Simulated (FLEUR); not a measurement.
# EuSe: parallel and opposed starts, part 3 of 3

Does EuSe prefer parallel or opposed moments?

FLEUR MaX-R8.1; PBE with U = 6 eV on Eu f; all-electron FLAPW, Dirac cores, scalar-relativistic bands.

So far, largest spin moment in the muffin-tin sphere (μB): step 2 (order 1, typed as ferro +) 6.96; step 3 (start 2: antiferro q=(0,0,1/2) +-) 6.97; step 4 (order 3, typed as antiferro q=(0,1/2,1/2) +-) 6.96.

## (5) Run 4 (no spin polarisation)

A spinless run shows what the cell costs with no moments; under a U that can hold a penalty on part-filled orbitals beside the lost exchange.

The k list default-1 (kpts.xml, not shown) is a Γ-centred 6×6×6 mesh.

File inp.xml:

```
<?xml version="1.0" encoding="UTF-8" standalone="no"?>
<fleurInput fleurInputVersion="0.39">
   <comment>
      EuSe
   </comment>
   <calculationSetup>
      <cutoffs Kmax="3.6" Gmax="10.8" GmaxXC="10.8" numbands="0"/>
      <scfLoop itmax="120" minDistance="0.0001" maxIterBroyd="15" imix="Anderson" alpha="0.05" precondParam="0.0" spinf="2.0" sdNocoIR="T"/>
      <coreElectrons ctail="T" frcor="F" kcrel="0" coretail_lmax="0"/>
      <xcFunctional name="pbe" relativisticCorrections="F"/>
      <magnetism jspins="1"/>
      <soc l_soc="F" theta="0.0" phi="0.0" spav="F"/>
      <expertModes spex="0" secvar="F"/>
      <geometryOptimization l_f="F" forcealpha="1.0" forcemix="BFGS" epsdisp="0.00001" epsforce="0.00001"/>
      <ldaU l_linMix="F" mixParam="0.05" spinf="1.0"/>
   </calculationSetup>
   <cell>
      <bzIntegration valenceElectrons="33.0" mode="hist" fermiSmearingEnergy="0.00183747">
         <kPointListSelection listName="default-1"/>
         <xi:include xmlns:xi="http://www.w3.org/2001/XInclude" href="kpts.xml"> </xi:include>
      </bzIntegration>
      <xi:include xmlns:xi="http://www.w3.org/2001/XInclude" href="sym.xml"> </xi:include>
      <bulkLattice scale="1.0">
         <bravaisMatrix>
            <row-1>    0.0000000000000000     5.8496472186992996     5.8496472186992996</row-1>
            <row-2>    5.8496472186992996     0.0000000000000000     5.8496472186992996</row-2>
            <row-3>    5.8496472186992996     5.8496472186992996     0.0000000000000000</row-3>
         </bravaisMatrix>
      </bulkLattice>
   </cell>
   <atomSpecies>
      <species name="Europium (Eu)" element="Eu" atomicNumber="63">
         <mtSphere radius="2.8" gridPoints="925" logIncrement="0.014"/>
         <atomicCutoffs lmax="10" lnonsphr="8"/>
         <electronConfig flipSpins="F">
            <coreConfig>(1s1/2) (2s1/2) (2p1/2) (2p3/2) (3s1/2) (3p1/2) (3p3/2) (4s1/2) (3d3/2) (3d5/2) (4p1/2) (4p3/2) (4d3/2) (4d5/2)</coreConfig>
            <valenceConfig>(5s1/2) (5p1/2) (5p3/2) (6s1/2) (4f5/2) (4f7/2)</valenceConfig>
            <stateOccupation state="(4f5/2)" spinUp="1.500000" spinDown="1.500000"/>
            <stateOccupation state="(4f7/2)" spinUp="2.000000" spinDown="2.000000"/>
         </electronConfig>
         <energyParameters s="6" p="6" d="5" f="4"/>
         <ldaU l="3" U="6.0" J="0.0" l_amf="F"/>
         <lo type="SCLO" l="0" n="5" eDeriv="0"/>
         <lo type="SCLO" l="1" n="5" eDeriv="0"/>
      </species>
      <species name="Selenium (Se)" element="Se" atomicNumber="34">
         <mtSphere radius="2.8" gridPoints="925" logIncrement="0.014"/>
         <atomicCutoffs lmax="10" lnonsphr="8"/>
         <electronConfig flipSpins="F">
            <coreConfig>(1s1/2) (2s1/2) (2p1/2) (2p3/2) (3s1/2) (3p1/2) (3p3/2)</coreConfig>
            <valenceConfig>(4s1/2) (3d3/2) (3d5/2) (4p1/2) (4p3/2)</valenceConfig>
            <stateOccupation state="(4p1/2)" spinUp="0.666667" spinDown="0.666667"/>
            <stateOccupation state="(4p3/2)" spinUp="1.333333" spinDown="1.333333"/>
         </electronConfig>
         <energyParameters s="4" p="4" d="3" f="4"/>
      </species>
   </atomSpecies>
   <atomGroups>
      <atomGroup species="Europium (Eu)">
         <relPos label="                   1">.0000000000 .0000000000 .0000000000</relPos>
         <force calculate="T" relaxXYZ="TTT"/>
      </atomGroup>
      <atomGroup species="Selenium (Se)">
         <relPos label="                   2">1.000/2.000 1.000/2.000 1.000/2.000</relPos>
         <force calculate="T" relaxXYZ="TTT"/>
      </atomGroup>
   </atomGroups>
   <output dos="F" band="F" slice="F">
      <bandDOS minEnergy="-.5*Htr" maxEnergy="0.5*Htr" sigma="0.015" storeEVData="T"/>
      <plotting iplot="0" polar="F">
         <plot TwoD="T" vec1="  1.0  0.0  0.0" vec2="  0.0  1.0  0.0" vec3="  0.0  0.0  1.0" zero="  0.0  0.0  0.0" file="plot"/>
      </plotting>
      <moessbauerParams electricFieldGradient="F" isomerShift="F" coreHyperfine="F" valenceHyperfine="F"/>
   </output>
</fleurInput>
```

File crystal.txt:

```
EuSe
&input film=F cartesian=F /
0.00000000000  3.09550000000  3.09550000000
3.09550000000  0.00000000000  3.09550000000
3.09550000000  3.09550000000  0.00000000000
1.8897261246
1.0 1.0 1.0

2
63 0.00000000000  0.00000000000  0.00000000000
34 0.50000000000  0.50000000000  0.50000000000

&kpt div1=6 div2=6 div3=6 gamma=T /
```

Launch:

```bash
$ OMP_NUM_THREADS=1 inpgen -f crystal.txt > inpgen.log  # inp.xml is then edited as shown
$ OMP_NUM_THREADS=1 mpirun -n 4 fleur_MPI > fleur.log
```

The log of the run:

```text
[banner, memory and clock lines left out]
Welcome to FLEUR        (www.flapw.de)
      MaX-Release 8.1          (www.max-centre.eu)

 ========== k-point set info ==========
 Selected k-point list: default-1
 k-point list type: mesh
 6 x 6 x 6
 Number of k points: 16

 [... set-up left out ...]
 no density matrix found ... skipping LDA+U
 Reset of history
 Iteration:     1   Distance:      32.98482096 me/bohr^3
 Iteration:     2   Distance:      47.92532696 me/bohr^3
 Iteration:     3   Distance:      55.49386969 me/bohr^3
 Iteration:     4   Distance:      36.23387443 me/bohr^3
[...]
<sumOfEigenvalues value="    -8090.8829481316">
               <coreElectrons value="-8071.7374223180"/>
               <valenceElectrons value="-19.1455258136"/>
            </sumOfEigenvalues>
         [... left out ...]
            <freeEnergy value="-13282.5214645580"/>
            <extrapolationTo0K value="-13282.5205752391"/>
         </totalEnergy>
         [... left out ...]
         <ldaUDensityMatrixConvergence>
            <distance spin="1" distance="0.000005"/>
         </ldaUDensityMatrixConvergence>
         <densityConvergence units="me/bohr^3">
            <chargeDensity spin="1" distance="0.0000618611"/>
         </densityConvergence>
      </iteration>
```

Run time: 14 s. Hardware: 4 MPI ranks of Intel Xeon 6975P-C (Granite Rapids), shared host; peak memory 0.26 GiB; 57 s of CPU time.

Read from the output:

```yaml
free_energy: -361435.8219 eV
program_s_band_gap_on_this_mesh_in_a_metal_only_a_level_spacing: 0.01141 eV
final_state: non-magnetic (no spin polarisation)
```

It lies 9037 meV a seeded atom over the first start.

## (6) The states side by side

Free energies are divided by the number of seeded atoms, so that cells of unlike size compare. Wavevectors q in the names are fractions of the primitive cell's reciprocal vectors.

Orders:

```tsv
start	final state	typed order kept	energy over the lowest (meV a seeded atom)	largest sphere moment (μB)	net moment (μB a primitive cell)	mesh matched	CPU time (s)
ferro +	ferromagnetic, with opposed induced moments	yes	1.483	6.962	7	yes	39.62
antiferro q=(0,0,1/2) +-	antiferromagnetic	yes	0	6.97	0	yes	173.3
antiferro q=(0,1/2,1/2) +-	antiferromagnetic	yes	3.505	6.961	0	yes	208
no spin polarisation	non-magnetic	-	9039	0	0	yes	56.86
```

## (7) What came out

| Quantity | Value |
| --- | --- |
| lowest state found | antiferromagnetic (typed antiferro q=(0,0,1/2) +-) |
| largest site spin moment | 6.97 μB |
| next finished state | ferromagnetic, with opposed induced moments, 1.48 meV a seeded atom higher |
| spinless run over the lowest (under a U no clean measure of the moments) | 9039 meV a seeded atom |

The lowest state found is antiferromagnetic, reached from the start antiferro q=(0,0,1/2) +-, with moments up to 6.97 μB. The two lowest states lie so close that the mesh, the functional or spin–orbit coupling could swap them. Under a U a spinless run can be left with part-filled orbitals, which the U penalises, or fall into a low-spin state, so its energy is no clean measure of what the moments gain. Only 4 starts were tried; other patterns of signs, canted and longer-period orders were not. The f shell is half filled, so the spin-only picture is fair.

[Logs and program files are shortened in this print: banners, set-up blocks, solver, clock and traceback lines can be left out without a mark of their own.]

[Logs are printed without paths, hosts, clocks, repeated set-up lines and the standing remarks that a program may print on its own settings, such as how far it seeks lower states.]

[Hosts, paths, dates, database ids (printed as entryN), source tags and the programs' standing remarks are cut or masked in the printed files.]

[Where a cell is said to come from a database of computed structures, the database is the Materials Project.]
